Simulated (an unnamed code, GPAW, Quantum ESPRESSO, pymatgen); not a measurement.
# How much do settings move the PBE cell of SiNi?

A determination of SiNi (Kristallografiya 47 40 2002; from the Crystallography Open Database) has the symmetry Pnma by its coordinates and, in the standard setting, a = 5.1752 Å, b = 3.3321 Å, c = 5.6094 Å; the temperature isn't stated. Of 1 other database entry left by a screen for date, conditions and known doubts (one for each paper, copies merged, outliers from papers on other subjects dropped), 1 agrees within 0.3 % on the edges; its volume differs by +0.5 %. The paper may order the axes otherwise. The database also has entries of this formula in Pmmn and P2_13, which weren't examined. The runs start from another database entry of the same phase, not among these (a = 5.1731 Å, b = 3.3381 Å, c = 5.6049 Å). The calculations give a static lattice, without the thermal and zero-point expansion that the measured cell holds, so a cell somewhat smaller than measured can be the better one. Measured, SiNi is antiferromagnetic below 700 K (arxiv:2303.11387), and the spin runs start from parallel moments. The base settings aren't converged: a denser mesh moves the PBE edges by up to 0.57 %. Before PBE is judged against this, how far do numerical settings move its result?

Method: plane-wave DFT, scalar-relativistic, without spin-orbit coupling; levels PBE, program as each step says, in the unnamed code.

Report form: the programs' logs are mostly left out.

**1. The starting structure**

It takes space group Pnma (No. 62, orthorhombic). The conventional cell has a = 5.173 Å, b = 3.338 Å, c = 5.605 Å, α = 90.00°, β = 90.00°, γ = 90.00°. Nearest to Si lie 6 Ni at 2.28 to 2.40 Å. Ni has 6 Si at 2.28 to 2.40 Å nearest. Farther neighbours are not listed.

As a file:

```cif
data_structure
_symmetry_space_group_name_H-M 'Pnma'
_symmetry_Int_Tables_number 62
_cell_length_a 5.1731
_cell_length_b 3.3381
_cell_length_c 5.6049
_cell_angle_alpha 90.000
_cell_angle_beta 90.000
_cell_angle_gamma 90.000
_cell_volume 96.79
loop_
_atom_site_label
_atom_site_type_symbol
_atom_site_symmetry_multiplicity
_atom_site_Wyckoff_symbol
_atom_site_fract_x
_atom_site_fract_y
_atom_site_fract_z
_atom_site_occupancy
Si1 Si 4 c 0.32128 0.75000 0.08250 1
Ni1 Ni 4 c 0.00779 0.25000 0.18752 1
```

**2. PBE, the base run**

PBE is the base level; it sets the cell against which the other runs are read. The cutoff is 420 eV.

input.yaml

```yaml
crystal:
  lattice:
    - [5.1731, 0.0, 0.0]
    - [0.0, 3.3381, 0.0]
    - [0.0, 0.0, 5.6049]
  atoms:
    - { symbol: Si, position: [0.32128, 0.75, 0.0825] }
    - { symbol: Si, position: [0.17872, 0.25, 0.5825] }
    - { symbol: Si, position: [0.82128, 0.75, 0.4175] }
    - { symbol: Si, position: [0.67872, 0.25, 0.9175] }
    - { symbol: Ni, position: [0.00779, 0.25, 0.18752], spin: 1.0 }
    - { symbol: Ni, position: [0.49221, 0.75, 0.68752], spin: 1.0 }
    - { symbol: Ni, position: [0.50779, 0.25, 0.31248], spin: 1.0 }
    - { symbol: Ni, position: [0.99221, 0.75, 0.81248], spin: 1.0 }
magnetization:
  spin_polarized: true
kpoints:
  mp_grid: { grid: [7, 10, 6] }
scf:
  occupations: { method: fermi_dirac, width: 0.05 }
hamiltonian:
  xc: pbe
  pseudopotentials: { kind: paw, paw: { folder: soft_1 } }
relax:
  f_tol: 0.01
  max_steps: 60
  cell: { stress_tol: 0.02 }
output:
  forces: true
  stress: true
  write_density: true
  write_potential: true
  elf: true
  volumetric_format: npy
```

Started as:

```
dft run input.yaml --threads 4 --pin off --max-ram 16384MiB --backend cpu --events-out ev --progress --plain --runs-dir out
```

Run time: 58 s. Hardware: 4 threads of Intel Xeon Platinum 8488C (Sapphire Rapids), shared host; peak memory 1 GiB.

Step by step:

```tsv
step	energy less that of the first step (eV)	largest force component (eV/Å)	pressure (GPa)	volume (Å³)
1	0.0000	0.0272	1.76	96.79
2	-0.0047	0.0160	0.75	97.36
3	-0.0058	0.0043	0.01	97.79
4	-0.0058	0.0015	0.00	97.80
5*	-0.0060	0.0015	-0.01	97.80
```

Relaxation steps marked * repeat the geometry before them on a plane-wave basis chosen anew for their cell, so energy and pressure can jump there.

Forces are held to the 8 operations that the run works with; a distortion that breaks them can't arise in this run.

```tsv
conventional cell, symmetrised	before	after	change
a (Å)	5.173	5.196	+0.4 %
b (Å)	3.338	3.340	+0.0 %
c (Å)	5.605	5.636	+0.6 %
volume (Å³/atom)	12.10	12.22	+1.0 %
```

Final coordinates:

```cif
data_structure
_symmetry_space_group_name_H-M 'P 1'
_symmetry_Int_Tables_number 1
_cell_length_a 5.1963
_cell_length_b 3.3395
_cell_length_c 5.6358
_cell_angle_alpha 90.000
_cell_angle_beta 90.000
_cell_angle_gamma 90.000
_cell_volume 97.80
loop_
_atom_site_label
_atom_site_type_symbol
_atom_site_fract_x
_atom_site_fract_y
_atom_site_fract_z
_atom_site_occupancy
Si1 Si 0.32063 0.75000 0.08209 1
Si2 Si 0.17937 0.25000 0.58209 1
Si3 Si 0.82063 0.75000 0.41791 1
Si4 Si 0.67937 0.25000 0.91791 1
Ni5 Ni 0.00769 0.25000 0.18836 1
Ni6 Ni 0.49231 0.75000 0.68836 1
Ni7 Ni 0.50769 0.25000 0.31164 1
Ni8 Ni 0.99231 0.75000 0.81164 1
```

Conventional cell: a = 5.1963 Å (+0.41 %), b = 3.3395 Å (+0.22 %), c = 5.6358 Å (+0.47 %); volume 12.225 Å³ an atom; the starting moments died out.

PBE: volume error +1.1 %.

**3. PBE, cutoff 600 eV**

This run takes the base input with another plane-wave cutoff. Stress converges more slowly with the basis than energy does, so cells feel a low cutoff first.

Edit input.yaml of step 2 so:

```diff
@@ -30,5 +30,3 @@
   stress: true
-  write_density: true
-  write_potential: true
-  elf: true
-  volumetric_format: npy
+basis:
+  ecutwfc: 600
```

The job ended after 93 s (4 threads; peak memory 1.4 GiB; 5.9 min of CPU time).

Conventional cell: a = 5.1962 Å (+0.40 %), b = 3.3394 Å (+0.22 %), c = 5.6357 Å (+0.47 %); volume 12.224 Å³ an atom; the starting moments died out.

PBE, cutoff 600 eV: volume error +1.1 %, against +1.1 % for PBE; the edges move by 0.00 % at most.

**4. PBE, k-mesh 9×13×8**

This run takes the base input with another k-mesh, to see whether the cell has converged in Brillouin-zone sampling.

Edit input.yaml of step 3 so:

```diff
@@ -17,3 +17,3 @@
 kpoints:
-  mp_grid: { grid: [7, 10, 6] }
+  mp_grid: { grid: [9, 13, 8] }
 scf:
@@ -30,3 +30 @@
   stress: true
-basis:
-  ecutwfc: 600
```

Run time: 2 min. Hardware: 4 threads; peak memory 1.4 GiB.

Conventional cell: a = 5.1833 Å (+0.16 %), b = 3.3585 Å (+0.79 %), c = 5.6159 Å (+0.12 %); volume 12.220 Å³ an atom; the starting moments died out.

PBE, k-mesh 9×13×8: volume error +1.1 %, against +1.1 % for PBE; the edges move by 0.57 % at most.

**5. PBE, norm-conserving**

Norm-conserving potentials replace PAW as a check on the core treatment; they need a much higher cutoff.

Edit input.yaml of step 4 so:

```diff
@@ -17,3 +17,3 @@
 kpoints:
-  mp_grid: { grid: [9, 13, 8] }
+  mp_grid: { grid: [7, 10, 6] }
 scf:
@@ -22,3 +22,3 @@
   xc: pbe
-  pseudopotentials: { kind: paw, paw: { folder: soft_1 } }
+  pseudopotentials: { kind: nc }
 relax:
```

Wall time 4.5 min (4 threads); peak memory 3.4 GiB; 17 min of CPU time.

Conventional cell: a = 5.1950 Å (+0.38 %), b = 3.3404 Å (+0.25 %), c = 5.6348 Å (+0.45 %); volume 12.223 Å³ an atom; the starting moments died out.

PBE, norm-conserving: volume error +1.1 %, against +1.1 % for PBE; the edges move by 0.03 % at most.

**6. PBE, smearing 0.01 eV**

This run takes the base input with another smearing width, since occupation smearing acts like an electronic temperature.

Edit input.yaml of step 5 so:

```diff
@@ -19,6 +19,6 @@
 scf:
-  occupations: { method: fermi_dirac, width: 0.05 }
+  occupations: { method: fermi_dirac, width: 0.01 }
 hamiltonian:
   xc: pbe
-  pseudopotentials: { kind: nc }
+  pseudopotentials: { kind: paw, paw: { folder: soft_1 } }
 relax:
```

Elapsed: 80 s, on 4 threads; peak memory 1 GiB; 5 min of CPU time.

Conventional cell: a = 5.2015 Å (+0.51 %), b = 3.3336 Å (+0.05 %), c = 5.6395 Å (+0.54 %); volume 12.223 Å³ an atom; the starting moments died out.

PBE, smearing 0.01 eV: volume error +1.1 %, against +1.1 % for PBE; the edges move by 0.18 % at most.

**7. Side by side**

```tsv
run	Δa (%)	Δb (%)	Δc (%)	ΔV (%)	largest atom shift from the start (Å)	wall time
PBE	+0.41	+0.22	+0.47	+1.1	0.005	58 s
PBE, cutoff 600 eV	+0.40	+0.22	+0.47	+1.1	0.005	93 s
PBE, k-mesh 9×13×8	+0.16	+0.79	+0.12	+1.1	0.006	2 min
PBE, norm-conserving	+0.38	+0.25	+0.45	+1.1	0.005	4.5 min
PBE, smearing 0.01 eV	+0.51	+0.05	+0.54	+1.1	0.006	80 s
```

Shifts are changes of fractional coordinates times the final cell. The unnamed code times are on 4 threads of Intel Xeon Platinum 8488C (Sapphire Rapids), shared host.

**8. Outcome**

```
measured volume                  : 12.091 Å³ an atom
PBE, base settings               : 12.225 Å³ an atom (+1.1 %)
range over the runs of the table : +1.1 to +1.1 %
```

Among the runs of the table, settings move the PBE volume by 0.0 points at most (PBE, k-mesh 9×13×8) and single edges by 0.57 %, against a volume error of +1.1 % in the base run. A denser mesh and a higher cutoff move no edge by more than 0.58 %, so the base run isn't converged beyond that, and a plateau wasn't shown. Thermal and zero-point motion add to the measured volume, from a few tenths of a percent in stiff or open networks to a few percent in soft salts, soft metals and crystals of the lightest elements. A static lattice lacks it, so the fair target lies below the measured volume, by an amount that wasn't calculated. The other entries differ from the reference by up to 0.5 % in volume. The moments die out at the base settings of every level shown, though SiNi is antiferromagnetic below 700 K (arxiv:2303.11387). The runs describe a non-magnetic state, since that order wasn't tried, while local moments usually persist far above the ordering temperature, so neither the errors nor their order are a fair test. The series held 21 more runs that this account leaves out, of which 6 used unsound settings on purpose and 3 others didn't finish. Their results may lie outside the ranges given here.

[Logs are printed without paths, hosts, clocks, repeated set-up lines and the standing remarks that a program may print on its own settings, such as how far it seeks lower states.]

[Hosts, paths, dates, database ids (printed as entryN), source tags and the programs' standing remarks are cut or masked in the printed files.]

[Quantum ESPRESSO's closing line is left out.]

[This study's Quantum ESPRESSO runs used version 7.5.]
